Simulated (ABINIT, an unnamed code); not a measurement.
## Rb3Sb (Fm-3m): one start, several treatments of the self-energy

Aim: compare treatments of exchange, screening and correlation for the gap of Rb3Sb (Fm-3m).

Method: LDA and many-body steps on it, plane waves, in ABINIT 10.8.3.

Report form: the programs' logs are mostly left out.

### 1. Set-up

It takes space group Fm-3m (No. 225, cubic). Conventional cell: a = 8.863 Å, b = 8.863 Å, c = 8.863 Å, α = 90.00°, β = 90.00°, γ = 90.00°. Rb has 8 Rb at 3.84 Å nearest. Nearest to Rb lie 4 Sb at 3.84 Å and 4 Rb at 3.84 Å. Sb has 8 Rb at 3.84 Å nearest. Farther neighbours are not listed.

The cell and positions are those that the Materials Project relaxed with its own functionals (PBE, PBE+U or r2SCAN), kept fixed. Spin-orbit coupling is left out unless a step names it.

### 2. Empty states on the mesh, 2×2×2 mesh, 337 bands

This step: ABINIT 10.8.3; DFT, LDA, plane waves, norm-conserving pseudopotentials.

The sums over transitions need many empty states on a uniform mesh; this step solves for them.

run.abi reads:

```
acell 3*1.0 Angstrom
rprim 
  -0.000000000000 4.431586290100 4.431586290100
  4.431586290100 -0.000000000000 4.431586290100
  4.431586290100 4.431586290100 -0.000000000000
ntypat 2
znucl 37 51
natom 4
typat 1 1 1 2
xred 
  0.000000000000 -0.000000000000 0.000000000000
  0.750000000000 0.750000000000 0.750000000000
  0.250000000000 0.250000000000 0.250000000000
  0.500000000000 0.500000000000 0.500000000000
pp_dirpath "pseudos"
pseudos "Rb.upf, Sb.upf"
ecut 40
ngkpt 2 2 2
nshiftk 1
shiftk 0 0 0
kptopt 1
chksymbreak 0
iscf -2
irdden 1
istwfk *1
nband 337
nbdbuf 30
tolwfr 1e-09
nstep 60
prtvol 0
indata_prefix "in"
outdata_prefix "out"
tmpdata_prefix "tmp"
```

Launch:

```sh
$ OMP_NUM_THREADS=1 mpirun -n 3 abinit run.abi > log
```

Elapsed: 9 min, on 3 MPI ranks of Intel Xeon Platinum 8259CL at 2.50GHz (Skylake/Cascade Lake), shared host; peak memory 0.61 GiB.

Numbers from this step:

```
gap                                                           : 0.2743 eV
k of the valence top                                          : 0.5, 0.5, 0
k of the conduction bottom                                    : 0, 0, 0
least direct gap                                              : 0.4400 eV
k points computed                                             : 3
lowest point of the top converged band, above the valence top : 72.6272 eV
```

On this mesh the gap is 0.274 eV.

The density comes from a self-consistent run that is not shown.

### 3. Screening, 2×2×2 mesh, 140 bands, screening to 114.3 eV

The RPA dielectric matrix is built and inverted for each q.

This step: RPA screening on LDA, plane waves, norm-conserving pseudopotentials.

Edit run.abi of step 2 so:

```diff
@@ -22,10 +22,11 @@
 chksymbreak 0
-iscf -2
-irdden 1
 istwfk *1
-nband 337
-nbdbuf 30
-tolwfr 1e-09
-nstep 60
-prtvol 0
+occopt 1
+irdwfk 1
+optdriver 3
+nband 140
+ecuteps 4.2
+inclvkb 2
+awtr 1
+symchi 1
 indata_prefix "in"
```

Launch:

```sh
$ OMP_NUM_THREADS=1 mpirun -n 4 abinit run.abi > log
```

The job ended after 49 s (4 MPI ranks; peak memory 1.8 GiB; 3.2 min of CPU time).

This step gave:

* ε∞ with local fields, on this mesh, along the program's q direction: 114.3
* the same without local fields: 135.9
* plasma frequency: 19.90 eV
* plane waves in the screening matrix: 531

Local fields lower ε∞ by 16 %. The value itself is an artefact of the mesh, where one narrow direct gap carries too much weight.

### 4. G0W0, Godby-Needs plasmon pole

The self-energy is evaluated for the states that the input lists, and the levels follow from it, in one-shot runs by the linearised quasiparticle equation.

This step: G0W0 on LDA, plane waves, norm-conserving pseudopotentials.

Edit run.abi of step 3 so:

```diff
@@ -25,8 +25,17 @@
 irdwfk 1
-optdriver 3
+optdriver 4
 nband 140
+gwcalctyp 0
+ecutsigx 40
+symsigma 1
+nkptgw 2
+kptgw 
+  0.5000000000 0.5000000000 0.0000000000
+  0.0000000000 0.0000000000 0.0000000000
+bdgw 
+  24 27
+  23 28
 ecuteps 4.2
-inclvkb 2
-awtr 1
-symchi 1
+irdscr 1
+ppmodel 1
 indata_prefix "in"
```

Run time: 30 s. Hardware: 4 MPI ranks; peak memory 2.1 GiB.

Numbers from this step:

```
G0W0 gap on the points computed              : 0.899 eV
starting gap on the mesh                     : 0.2743 eV
k of the valence top                         : 0.5, 0.5, 0
k of the conduction bottom                   : 0, 0, 0
Z at the valence top                         : 0.767
Z at the conduction bottom                   : 0.794
least direct G0W0 gap on the computed points : 1.050 eV
```

The gap on the mesh goes from 0.27 eV to 0.90 eV, a correction of +0.62 eV.

### 5. G0W0, Engel-Farid plasmon pole

Edit run.abi of step 4 so:

```diff
@@ -39,3 +39,3 @@
 irdscr 1
-ppmodel 1
+ppmodel 4
 indata_prefix "in"
```

Wall time 21 s (4 MPI ranks); peak memory 2 GiB.

Numbers from this step:

- G0W0 gap on the points computed: 0.9340 eV
- starting gap on the mesh: 0.2743 eV
- k of the valence top: 0.5, 0.5, 0
- k of the conduction bottom: 0, 0, 0
- Z at the valence top: 0.76
- Z at the conduction bottom: 0.784
- least direct G0W0 gap on the computed points: 1.082 eV

Against G0W0 in ABINIT (2×2×2 mesh, 140 bands, screening to 114.3 eV, Godby-Needs plasmon pole), the gap moves by +0.035 eV.

### 6. G0W0, Hybertsen-Louie plasmon pole

Edit run.abi of step 5 so:

```diff
@@ -39,3 +39,3 @@
 irdscr 1
-ppmodel 4
+ppmodel 2
 indata_prefix "in"
```

Elapsed: 30 s, on 4 MPI ranks; peak memory 2 GiB.

This step gave:

- G0W0 gap on the points computed: 0.9300 eV
- starting gap on the mesh: 0.2743 eV
- k of the valence top: 0.5, 0.5, 0
- k of the conduction bottom: 0, 0, 0
- least direct G0W0 gap on the computed points: 1.088 eV

Against G0W0 in ABINIT (2×2×2 mesh, 140 bands, screening to 114.3 eV, Godby-Needs plasmon pole), the gap moves by +0.031 eV.

### 7. One-shot Hartree-Fock

This step: one-shot Hartree-Fock on LDA, plane waves, norm-conserving pseudopotentials.

Edit run.abi of step 6 so:

```diff
@@ -26,4 +26,4 @@
 optdriver 4
-nband 140
-gwcalctyp 0
+nband 29
+gwcalctyp 5
 ecutsigx 40
@@ -37,5 +37,4 @@
   23 28
-ecuteps 4.2
-irdscr 1
-ppmodel 2
+ixc_sigma 40
+fftgw 31
 indata_prefix "in"
```

The job ended after 10 s (4 MPI ranks; peak memory 1.8 GiB; 40 s of CPU time).

This step gave:

| Property | Result |
| --- | --- |
| quasiparticle gap on the points computed | 5.642 eV |
| starting gap on the mesh | 0.2743 eV |
| k of the valence top | 0.5, 0.5, 0 |
| k of the conduction bottom | 0, 0, 0 |
| least direct quasiparticle gap on the computed points | 5.749 eV |

Against G0W0 in ABINIT (2×2×2 mesh, 140 bands, screening to 114.3 eV, Godby-Needs plasmon pole), the gap moves by +4.743 eV.

### 8. The runs together

Times are wall times on 4 MPI ranks of Intel Xeon Platinum 8259CL at 2.50GHz (Skylake/Cascade Lake), shared host, good to a factor of about two. A run's time includes the screening step that it read.

| run | mesh | bands | screening cutoff (eV) | DFT gap (eV) | gap on the mesh (eV) | direct (eV) | ε∞ used | time |
| --- | --- | --- | --- | --- | --- | --- | --- | --- |
| G0W0, Godby-Needs plasmon pole | 2×2×2 | 140 | 114.3 | 0.274 | 0.899 | 1.050 | 114.28 | 79 s |
| G0W0, Engel-Farid plasmon pole | 2×2×2 | 140 | 114.3 | 0.274 | 0.934 | 1.082 | 114.28 | 70 s |
| G0W0, Hybertsen-Louie plasmon pole | 2×2×2 | 140 | 114.3 | 0.274 | 0.930 | 1.088 | 114.28 | 79 s |
| one-shot Hartree-Fock | 2×2×2 | - | - | 0.274 | 5.642 | 5.749 | - | 10 s |

### 9. What came out

```yaml
g0w0_godby_needs_plasmon_pole: 0.899 eV
g0w0_engel_farid_plasmon_pole: 0.934 eV
g0w0_hybertsen_louie_plasmon_pole: 0.930 eV
one_shot_hartree_fock: 5.642 eV
known_limits: not at the basis limit; screening runs away on this mesh; no spin-orbit coupling; coarse k mesh
```

What this shows: G0W0, Engel-Farid plasmon pole: +0.035 eV against G0W0, Godby-Needs plasmon pole. G0W0, Hybertsen-Louie plasmon pole: +0.031 eV against G0W0, Godby-Needs plasmon pole. One-shot Hartree-Fock: +4.743 eV against G0W0, Godby-Needs plasmon pole. Bare exchange alone opens the gap to 5.64 eV; against G0W0, correlation takes back 4.74 eV. Bands and cutoff are finite, so the gap is not at the basis limit. The miss can reach some tenths of an eV and take either sign; the mesh is an error of its own. In the G0W0 runs levels were corrected at 2 k points alone, so a gap called «on the mesh» is the least over those, and an edge elsewhere would be missed. The 2×2×2 mesh is coarse for this cell, which bears on the long-range parts of exchange and screening. For the LDA start: On this mesh the RPA ε∞ passes 90, more than nearly any semiconductor shows; a coarse mesh does this where one point with a narrow direct gap carries much weight. The screening is then too strong, and the G0W0 gap should not be taken as the material's. The many-body steps are scalar-relativistic: spin-orbit coupling is not in them.

[Paths, hosts, dates, memory and timing lines, banners, echoed tables and standing remarks are left out of the program output.]

[Logs are printed without paths, hosts, clocks, repeated set-up lines and the standing remarks that a program may print on its own settings, such as how far it seeks lower states.]

[Runs of the session that timed out or met a known fault of the program may be left out.]

[Hosts, paths, dates, database ids (printed as entryN), source tags and the programs' standing remarks are cut or masked in the printed files.]

[G0W0 gaps are taken among the corrected bands and points alone; a level outside them can change the order at an edge.]

[Where the unnamed code stands beside ABINIT at settings called matched, ABINIT's density can come from a denser mesh and the files from another edition; pairs whose starting gaps differed by over 0.03 eV were left out, so agreement reads better than it is.]
